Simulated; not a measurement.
# AlP (F-43m): the dielectric response against the k mesh

Aim: how dense a k mesh do ε∞ and the zone-centre modes of AlP (F-43m) need?

Program: an electronic-structure code. Level of theory: DFT LDA, scalar-relativistic, plane waves, PAW; PAW set soft_1. Results are calculated unless marked as measured.

The database entry behind the starting cell differs from later determinations by our own check (0.1 to 0.3 % short, probably kX units), so it need not match the best structure at ambient conditions.

## (1) Set-up

The structure is cubic, space group F-43m (No. 216). Conventional cell: a = 5.451 Å, b = 5.451 Å, c = 5.451 Å, α = 90.00°, β = 90.00°, γ = 90.00°. Nearest to Al lie 4 P at 2.36 Å. P has 4 Al at 2.36 Å nearest. Farther neighbours are not listed.

## (2) Relaxation

Harmonic phonons are second derivatives at a point where the forces vanish, and they are wanted at zero stress, so atoms and cell are relaxed first.

input.yaml reads:

```yaml
crystal:
  lattice:
    - [0.0, 2.7255, 2.7255]
    - [2.7255, 0.0, 2.7255]
    - [2.7255, 2.7255, 0.0]
  atoms:
    - { symbol: Al, position: [0.0, 0.0, 0.0] }
    - { symbol: P, position: [0.75, 0.75, 0.75] }
kpoints:
  mp_grid: { grid: [8, 8, 8] }
hamiltonian:
  xc: lda
  pseudopotentials: { kind: paw, paw: { folder: soft_1 }, xc_functional: pbe }
scf:
  occupations: { method: gaussian, width: 0.02 }
output:
  forces: true
  stress: true
  eigenvalues: true
  write_density: true
  write_potential: true
  elf: true
  volumetric_format: npy
relax:
  adjacent_minimum: "off"
  f_tol: 0.005
  max_steps: 80
  cell: { stress_tol: 0.05 }
```

Run with:

```
dft run input.yaml --threads 4 --pin off --max-ram 10240MiB --backend cpu --events-out ev --progress --plain --runs-dir out
```

Numbers of over 12 decimals in the logs are rounded to 6 here.

What it wrote:

```text
Engine: dft, x86_64-unknown-linux-gnu
Pseudopotentials: kind: paw
Pseudopotential: Al, paw, valence charge 3, recommended cutoff 420 eV (normal), soft_1/Al.paw
Pseudopotential: P, paw, valence charge 5, recommended cutoff 420 eV (normal), soft_1/P.paw
Functional definition: SPW92
  exchange = slater_x
  correlation = pw_c
Crystal: 2 atoms, lattice volume = 40.492 Å³
Basis set: ecut = 420 eV, 749 PW (Γ)
Bands: 8, of which v1, the nominal top of the filled ones, is band 4 counted from 1 (3 counted from 0)
Symmetry: 24 space group operations
Space group: F-43m (ITA 216), of the structure as read, at distance tolerance 3.4e-5 Å
k-points: 29 of 512 (time reversal used)
Non-local potential: Al, projectors of the file, l = 0: 2, l = 1: 2, l = 2: 1
Non-local potential: P, projectors of the file, l = 0: 2, l = 1: 2, l = 2: 1
PAW form: soft (Blöchl's): semilocal exchange-correlation on the pseudo side does not see the compensation charge
PAW frozen core: Al, regenerated for the run's functional, and the local potential with it (the file was generated under x = pbe(κ = 0.804, μ = 0.219515), c = pbe(β = 0.066725))
PAW frozen core: P, regenerated for the run's functional, and the local potential with it (the file was generated under x = pbe(κ = 0.804, μ = 0.219515), c = pbe(β = 0.066725))
PAW one-centre angular grid: Al, 110 points (default); XC on 64 Gauss nodes
PAW one-centre angular grid: P, 110 points (default); XC on 64 Gauss nodes
Initial density: superposition of atomic densities (chi_scale 0.1, normalization cell, long waves kept (reshape's long-wave potential 0.00 eV rms))
Initial wavefunctions: pseudopotential atomic-orbital guess
Functional: x = slater, c = lda
SCF iter   1: F=—  HF=-1240.417990 eV  |F-HF|=—  |Δ(HF+E_count)|=         —  Δρ=4.47e-2  dr2=1.06e0  ethr=3.10e-3  ⟨swp⟩=6.4  Hψ=2305  notcnv=0
preconditioner: auto → none  [insulator: Δε(μ)=2.144 eV  Ē_g=10.197 eV  σ=0.020 eV  W_gap=1.00  n_scr=8 (ndim 8)  ℏωp=16.5 eV  f_vac=0.000  D(μ)=0.00/eV (n_scr^D=0)  ε∞_Penn≈3.6]
SCF iter   2: F=—  HF=-1240.071000 eV  |F-HF|=—  |Δ(HF+E_count)|=   3.47e-1  Δρ=1.79e-2  dr2=9.11e-2  ethr=3.10e-3  ⟨swp⟩=3.4  Hψ=750  notcnv=0
SCF iter   3: F=—  HF=-1240.042629 eV  |F-HF|=—  |Δ(HF+E_count)|=   2.84e-2  Δρ=5.96e-3  dr2=1.13e-2  ethr=1.14e-3  ⟨swp⟩=2.1  Hψ=348  notcnv=0
SCF iter   4: F=—  HF=-1240.039157 eV  |F-HF|=—  |Δ(HF+E_count)|=   3.47e-3  Δρ=5.13e-4  dr2=1.10e-4  ethr=1.41e-4  ⟨swp⟩=2.9  Hψ=388  notcnv=0
SCF iter   5: F=—  HF=-1240.039134 eV  |F-HF|=—  |Δ(HF+E_count)|=   2.32e-5  Δρ=4.45e-5  dr2=8.83e-7  ethr=1.37e-6  ⟨swp⟩=2.6  Hψ=355  notcnv=0
SCF iter   6: F=—  HF=-1240.039133 eV  |F-HF|=—  |Δ(HF+E_count)|=   6.12e-7  Δρ=1.56e-5  dr2=7.43e-8  ethr=1.25e-9  ⟨swp⟩=12.0  Hψ=1996  notcnv=0
SCF iter   7: F=-1240.039133 eV  HF=-1240.039133 eV  |F-HF|=3.72e-10  |Δ(HF+E_count)|=   2.34e-8  Δρ=1.45e-6  dr2=8.02e-10  ethr=9.28e-10  ⟨swp⟩=6.1  Hψ=1240  notcnv=0
SCF 1 converged in 7 iterations: F = -1240.039133 eV  dr2 = 8.02e-10
  greatest PAW one-centre occupation: 0.770 electrons in one spin orbital (limit 2), on the P atom at site 1 (counted from 0), in its partial waves of l = 0
relax step   1: F+E_penalty+E_count = -1240.03913304 eV  Δ(F+E_penalty+E_count) = +0.000e0 eV  max|allowed force component| = 1.665e-16 eV/Å  Δτ_max = 0.0000 Å  P = -0.831 GPa  Ω = 40.492 Å³  (7 SCF iters, dr2 threshold 1.00e-7 eV, accepted)
Crystal: 2 atoms, lattice volume = 40.212 Å³
Initial density: handed on by an earlier stage of this run
Initial wavefunctions: those handed on with the density
iter 1 solved again at ethr=1.44e-6 eV; its pass at ethr=3.10e-3 eV (dr2=1.16e-4 eV) is discarded
SCF iter   1: F=—  HF=-1240.040131 eV  |F-HF|=—  |Δ(HF+E_count)|=         —  Δρ=4.18e-4  dr2=1.17e-4  ethr=1.44e-6  ⟨swp⟩=2.4  Hψ=2245  notcnv=0
preconditioner: auto → none  [insulator: Δε(μ)=1.431 eV  Ē_g=9.942 eV  σ=0.020 eV  W_gap=1.00  n_scr=8 (ndim 8)  ℏωp=16.6 eV  f_vac=0.000  D(μ)=0.00/eV (n_scr^D=0)  ε∞_Penn≈3.8]
SCF iter   2: F=—  HF=-1240.040087 eV  |F-HF|=—  |Δ(HF+E_count)|=   4.42e-5  Δρ=1.38e-4  dr2=8.42e-6  ethr=1.44e-6  ⟨swp⟩=2.3  Hψ=352  notcnv=0
SCF iter   3: F=—  HF=-1240.040083 eV  |F-HF|=—  |Δ(HF+E_count)|=   3.95e-6  Δρ=3.72e-5  dr2=6.96e-7  ethr=1.05e-7  ⟨swp⟩=2.0  Hψ=327  notcnv=0
SCF iter   4: F=-1240.040083 eV  HF=-1240.040083 eV  |F-HF|=9.11e-9  |Δ(HF+E_count)|=   3.10e-7  Δρ=7.74e-6  dr2=1.80e-8  ethr=2.50e-9  ⟨swp⟩=10.8  Hψ=1819  notcnv=0
SCF 2 converged in 4 iterations: F = -1240.040083 eV  dr2 = 1.80e-8
relax step   2: F+E_penalty+E_count = -1240.04008281 eV  Δ(F+E_penalty+E_count) = -9.498e-4 eV  max|allowed force component| = 3.469e-17 eV/Å  Δτ_max = 0.0000 Å  P = -0.220 GPa  Ω = 40.212 Å³  energy of the carried Pulay correction = +2.813e-5 eV  (4 SCF iters, dr2 threshold 2.00e-7 eV, accepted)
Crystal: 2 atoms, lattice volume = 40.112 Å³
iter 1 solved again at ethr=1.87e-7 eV; its pass at ethr=3.10e-3 eV (dr2=1.50e-5 eV) is discarded
SCF iter   1: F=—  HF=-1240.040167 eV  |F-HF|=—  |Δ(HF+E_count)|=         —  Δρ=1.51e-4  dr2=1.51e-5  ethr=1.87e-7  ⟨swp⟩=2.4  Hψ=2207  notcnv=0
preconditioner: auto → none  [insulator: Δε(μ)=1.421 eV  Ē_g=9.952 eV  σ=0.020 eV  W_gap=1.00  n_scr=8 (ndim 8)  ℏωp=16.6 eV  f_vac=0.000  D(μ)=0.00/eV (n_scr^D=0)  ε∞_Penn≈3.8]
SCF iter   2: F=—  HF=-1240.040161 eV  |F-HF|=—  |Δ(HF+E_count)|=   5.72e-6  Δρ=5.14e-5  dr2=1.13e-6  ethr=1.87e-7  ⟨swp⟩=2.2  Hψ=349  notcnv=0
SCF iter   3: F=-1240.040160 eV  HF=-1240.040160 eV  |F-HF|=5.95e-8  |Δ(HF+E_count)|=   5.35e-7  Δρ=1.40e-5  dr2=9.73e-8  ethr=1.51e-9  ⟨swp⟩=11.2  Hψ=1867  notcnv=0
SCF 3 converged in 3 iterations: F = -1240.040160 eV  dr2 = 9.73e-8
relax step   3: F+E_penalty+E_count = -1240.04016041 eV  Δ(F+E_penalty+E_count) = -7.760e-5 eV  max|allowed force component| = 6.708e-17 eV/Å  Δτ_max = 0.0000 Å  P = +0.003 GPa  Ω = 40.112 Å³  energy of the carried Pulay correction = +3.821e-5 eV  (3 SCF iters, dr2 threshold 1.21e-7 eV, accepted)
Initial wavefunctions: pseudopotential atomic-orbital guess (no wavefunctions were taken with the density)
iter 1 solved again at ethr=4.15e-7 eV; its pass at ethr=3.10e-3 eV (dr2=3.32e-5 eV) is discarded
SCF iter   1: F=—  HF=-1240.040119 eV  |F-HF|=—  |Δ(HF+E_count)|=         —  Δρ=1.46e-5  dr2=9.30e-8  ethr=4.15e-7  ⟨swp⟩=3.3  Hψ=3086  notcnv=0
preconditioner: auto → none  [insulator: Δε(μ)=1.419 eV  Ē_g=9.951 eV  σ=0.020 eV  W_gap=1.00  n_scr=8 (ndim 8)  ℏωp=16.6 eV  f_vac=0.000  D(μ)=0.00/eV (n_scr^D=0)  ε∞_Penn≈3.8]
SCF iter   2: F=—  HF=-1240.040120 eV  |F-HF|=—  |Δ(HF+E_count)|=   7.74e-7  Δρ=7.60e-6  dr2=1.61e-8  ethr=1.16e-9  ⟨swp⟩=2.7  Hψ=363  notcnv=0
SCF iter   3: F=—  HF=-1240.040120 eV  |F-HF|=—  |Δ(HF+E_count)|=   5.50e-9  Δρ=1.77e-6  dr2=2.02e-9  ethr=2.01e-10  ⟨swp⟩=2.2  Hψ=318  notcnv=0
SCF iter   4: F=—  HF=-1240.040120 eV  |F-HF|=—  |Δ(HF+E_count)|=  6.64e-10  Δρ=2.98e-7  dr2=2.21e-11  ethr=2.52e-11  ⟨swp⟩=2.6  Hψ=345  notcnv=0
SCF iter   5: F=-1240.040120 eV  HF=-1240.040120 eV  |F-HF|=0.00e0  |Δ(HF+E_count)|=  1.82e-12  Δρ=3.66e-8  dr2=5.55e-13  ethr=1.00e-12  ⟨swp⟩=6.8  Hψ=1228  notcnv=0
SCF 4 converged in 5 iterations: F = -1240.040120 eV  dr2 = 5.55e-13
relax step   4: F+E_penalty+E_count = -1240.04011971 eV  Δ(F+E_penalty+E_count) = +4.070e-5 eV  max|allowed force component| = 4.395e-17 eV/Å  Δτ_max = 0.0000 Å  P = +0.001 GPa  Ω = 40.112 Å³  stress off target by 1.42e-3 GPa  SCF on the basis re-selected at this cell (its energy is not comparable with the rows above)  (5 SCF iters)
basis re-selected at this cell: Δ(F+E_penalty+E_count) = +4.070e-5 eV, ΔP = -0.001 GPa vs the last step (what re-selecting the basis moved, of the pressure what is left beyond the Pulay correction that the steps carried, after the strain that the cell walked since its last selection, with what the two solves' SCF thresholds leave and, on support functions, any second-order correction that the steps lacked; it is no m [...]
SCF converged after 5 iterations
Free energy (F): -1240.040120 eV
Harris-Foulkes:  -1240.040120 eV  (|F-HF|=0.00e0)
Internal energy: -1240.040120 eV  (E = F + TS)
E sigma→0 (E₀):  -1240.040120 eV
Fermi energy:    5.702129 eV
--- Per-component energies (eV) ---
  E_band       = 3.987775
  E_kinetic    = 92.577055
  E_local      = -78.920863  (includes V_loc(G=0)·N_el)
  E_nonlocal   = 44.634651
  E_hartree    = 24.620897
  E_xc         = -110.043375
  E_vxc        = -91.315281  (∫ρ·V_xc dr)
  E_paw        = -974.659608  (= ΣΔE_a)
  E_vpaw       = -12.229575  (= ΣTr[D̂ρ^β])
  E_aug_tail   = -0.000004  (compensation charges beyond the density's cutoff)
  E_ewald      = -238.421942
  E_core_change = 0.173068  (= ΣΔE_core)
  E_smearing   = -0.000000  (= −TS)
  E_closure    = -0.000000  (closes the sum)
  Σ components = -1240.040120   (vs F -1240.040120, Δ=0.00e0)
--- Forces (eV/Å), atoms counted from 1 ---
  atom   1  Al    -0.00000000     0.00000000     0.00000000
  atom   2  P      0.00000000    -0.00000000    -0.00000000
  max |Σ_I F_I| component: 2.31e-17 eV/Å
--- Stress (GPa, compression-positive) ---
        0.001419       0.000000      -0.000000
        0.000000       0.001419       0.000000
        0.000000       0.000000       0.001419
  P = ⅓ Tr σ = 0.0014 GPa (0.014 kbar)
--- Band table (eV; the first three rows and the last of 29) ---
  k-point 0: bands = ["-6.5965", "4.9928", "4.9928", "4.9928", "8.2183", "9.4871", "9.4871", "9.4871"]
  k-point 1: bands = ["-6.4206", "3.7409", "4.8414", "4.8414", "8.6304", "9.7737", "9.7737", "10.0205"]
  k-point 2: bands = ["-5.9244", "1.7580", "4.5426", "4.5426", "8.2298", "10.0751", "10.0751", "11.8605"]
  k-point 28: bands = ["-4.1317", "-0.0005", "1.7305", "2.0980", "9.2124", "10.9025", "11.0096", "11.2927"]
--- Relaxed structure (3 steps of the walk, 3 accepted, 1 SCFs on fresh bases) ---
  F+E_penalty+E_count = -1240.04011971 eV   max|allowed force component| = 4.395e-17 eV/Å   (the final SCF, on the basis selected at the relaxed cell)
  cell:  # Å, volume = 40.1120 Å³
    - [0, 2.716949, 2.716949]
    - [2.716949, 0, 2.716949]
    - [2.716949, 2.716949, 0]
  atoms:
    - { symbol: Al, position: [0, 0, 0] }
    - { symbol: P, position: [0.750000, 0.750000, 0.750000] }
```

Run time: 1.4 s. Hardware: 4 threads of AMD EPYC 7B13 (Zen 3), shared host; peak memory 0.36 GiB.

Relaxation path:

```csv
step,energy less that of the first step (eV),largest force component (eV/Å),pressure (GPa),volume (Å³)
1,0.0000,0.0000,-0.83,40.49
2,-0.0010,0.0000,-0.22,40.21
3,-0.0010,0.0000,0.00,40.11
4*,-0.0010,0.0000,0.00,40.11
```

Relaxation steps marked * repeat the geometry before them on a plane-wave basis chosen anew for their cell, so energy and pressure can jump there.

Forces are held to the 24 operations that the run works with; a distortion that breaks them can't arise in this run.

```csv
"conventional cell, symmetrised",before,after,change
a (Å),5.451,5.434,-0.3 %
b (Å),5.451,5.434,-0.3 %
c (Å),5.451,5.434,-0.3 %
volume (Å³/atom),20.25,20.06,-0.9 %
```

The relaxed structure:

```
Al P
1.0
     0.00000    2.71695    2.71695
     2.71695    0.00000    2.71695
     2.71695    2.71695    0.00000
Al P
1 1
Direct
  0.00000 0.00000 0.00000
  0.75000 0.75000 0.75000
```

This step gave:

- pressure: 0.001419 GPa
- gap on the k-mesh: 1.419 eV
- volume per atom: 20.06 Å³

ELF in the ac plane of a cell with a along [110], b along [-110] and c along [001] of the cube at fractional y = 0.000, with atoms of Al and P within 0.2 Å of it. It is the smooth field of the valence electrons, not physical close to the nuclei.

Values, 8 rows by 16 columns, each cell a mean:
```
0.11 0.17 0.31 0.28 0.26 0.31 0.24 0.10 0.11 0.17 0.31 0.28 0.26 0.31 0.24 0.10
0.32 0.24 0.11 0.04 0.03 0.08 0.20 0.31 0.32 0.24 0.11 0.04 0.03 0.08 0.20 0.31
0.12 0.08 0.05 0.04 0.04 0.04 0.07 0.11 0.12 0.08 0.05 0.04 0.04 0.04 0.07 0.11
0.02 0.05 0.16 0.33 0.37 0.22 0.07 0.03 0.02 0.05 0.16 0.33 0.37 0.22 0.07 0.03
0.05 0.23 0.56 0.73 0.75 0.64 0.35 0.08 0.05 0.23 0.56 0.73 0.75 0.64 0.35 0.08
0.23 0.60 0.71 0.29 0.18 0.61 0.69 0.34 0.23 0.60 0.71 0.29 0.18 0.61 0.69 0.34
0.42 0.85 0.90 0.55 0.41 0.84 0.90 0.59 0.42 0.85 0.90 0.55 0.41 0.84 0.90 0.59
0.19 0.56 0.84 0.78 0.75 0.83 0.73 0.21 0.19 0.56 0.84 0.78 0.75 0.83 0.73 0.21
```
Columns run along a (7.7 Å), rows up along c (5.4 Å), edges of the conventional cell, whose origin can differ from the input's. Atoms in or near the plane, at fractional coordinates: Al at (0.50, 0.00), Al at (0.00, 0.00), P at (0.75, 0.25), P at (0.25, 0.25).

Electrostatic potential energy in the ac plane of a cell with a along [110], b along [-110] and c along [001] of the cube at fractional y = 0.000, with atoms of Al and P within 0.2 Å of it. With pseudopotentials it is smooth inside the atoms' cores, unlike the true potential.

Ten even steps from '_' (-43 eV) to '@' (10 eV), each cell a mean:
```
@@****%%@@@@@@%%**##@@%%**##@@@@@@@@##**%%
****%%@@@@@@@@@@##******##%%@@@@@@@@%%##**
%%%%@@@@@@@@@@@@@@%%%%%%%%@@@@@@@@@@@@%%%%
@@@@@@@@@@@@@@@@@@@@@@@@@@@@@@@@@@@@@@@@@@
@@@@@@@@@@@@@@@@@@@@@@@@@@@@@@@@@@@@@@@@@@
@@@@@@@@@@@@@@@@@@@@@@@@@@@@@@@@@@@@@@@@@@
@@@@@@@@@@@@@@@@@@@@@@@@@@@@@@@@@@@@@@@@@@
@@@@@@@@%%%%%%@@@@@@@@@@@@@@@@%%%%@@@@@@@@
@@@@@@##==--++##@@@@@@@@@@%%**----**%%@@@@
@@@@%%++______++%%@@@@@@@@##::____::##@@@@
@@@@%%==______==%%@@@@@@%%**..____..##%%@@
**##%%**::__::**%%##**##%%##==....==##%%##
##**##%%##**##%%##**##****%%##****##%%****
@@##**%%@@@@@@%%**##@@@@**##@@@@@@@@##**@@
```
Columns run along a (7.7 Å; values clipped at the 3rd and 97th percentile), rows up along c (5.4 Å), edges of the conventional cell, whose origin can differ from the input's. Atoms in or near the plane, at fractional coordinates: Al at (0.50, 0.00), Al at (0.00, 0.00), P at (0.75, 0.25), P at (0.25, 0.25).

Valence density in the ac plane of a cell with a along [110], b along [-110] and c along [001] of the cube at fractional y = 0.000, with atoms of Al and P within 0.2 Å of it. It is the smooth field of the valence electrons, not physical close to the nuclei.

Ten even steps from '_' (0.02 e/Å³) to '@' (0.77 e/Å³), each cell a mean:
```
__..................____................__
......__________............________......
....______________........____________....
..__________________....________________..
__________________________________________
__________________________________________
________......______________........______
______::--==--::__________..--====--..____
____::==##%%##==::______..--**%%%%**--..__
__..--##**==**##--..__..::++##====##++::..
..::++@@++..++%%++::....--##%%::::%%##--..
::--**@@@@##@@@@++--::::==##@@####@@##==::
..::==**######**==::....--++######**++--..
__..------------::..____::------------::__
```
Columns run along a (7.7 Å), rows up along c (5.4 Å), edges of the conventional cell, whose origin can differ from the input's. Atoms in or near the plane, at fractional coordinates: Al at (0.50, 0.00), Al at (0.00, 0.00), P at (0.75, 0.25), P at (0.25, 0.25).

In this step the volume went from 20.25 to 20.06 Å³/atom.

## (3) Tight relaxation

Phonons need small forces and stress, so the relaxation is finished with tight tolerances on 8×8×8 k points.

input.yaml, the sections that differ from step 2:

```yaml
crystal:
  lattice:
    - [0.0, 2.7169489912, 2.7169489912]
    - [2.7169489912, 0.0, 2.7169489912]
    - [2.7169489912, 2.7169489912, 0.0]
  atoms:
    - { symbol: Al, position: [0.0, 0.0, 0.0] }
    - { symbol: P, position: [0.75, 0.75, 0.75] }
scf:
  occupations: { method: fixed }
output:
  forces: true
  stress: true
  eigenvalues: true
relax:
  adjacent_minimum: "off"
  f_tol: 0.001
  max_steps: 60
  cell: { stress_tol: 0.01 }
# kpoints, hamiltonian: as in step 2
```

What it wrote:

```text
[...]
Crystal: 2 atoms, lattice volume = 40.112 Å³
Basis set: ecut = 420 eV, 749 PW (Γ)
Bands: 8, of which v1, the nominal top of the filled ones, is band 4 counted from 1 (3 counted from 0)
Symmetry: 24 space group operations
[...]
k-points: 29 of 512 (time reversal used)
[...]
P = ⅓ Tr σ = 0.0014 GPa (0.014 kbar)
--- Band table (eV; the first three rows and the last of 29) ---
[...]
--- Relaxed structure (1 steps of the walk, 1 accepted, 1 SCFs on fresh bases) ---
[...]
cell:  # Å, volume = 40.1120 Å³
    - [0.0, 2.7169489912, 2.7169489912]
    - [2.7169489912, 0.0, 2.7169489912]
    - [2.7169489912, 2.7169489912, 0.0]
  atoms:
    - { symbol: Al, position: [0.0, 0.0, 0.0] }
    - { symbol: P, position: [0.75, 0.75, 0.75] }
[key lines of the parts left out:]
SCF converged after 5 iterations
Free energy (F): -1240.040120 eV
Fermi energy:    4.992809 eV
```

The job ended after 0.91 s (4 threads; peak memory 0.36 GiB).

Little changed from the start: no atom moved by 0.005 Å and no cell edge by 0.1 %.

This step gave:

- pressure: 0.001421 GPa

The forces vanish by symmetry and the pressure is 0.001 GPa, within the tolerances set. The cell now holds 20.06 Å³/atom.

(Continued in part 2 of 2.)

[Logs are printed without paths, hosts, clocks, repeated set-up lines and the standing remarks that a program may print on its own settings, such as how far it seeks lower states.]

[Hosts, paths, dates, database ids (printed as entryN), source tags and the programs' standing remarks are cut or masked in the printed files.]
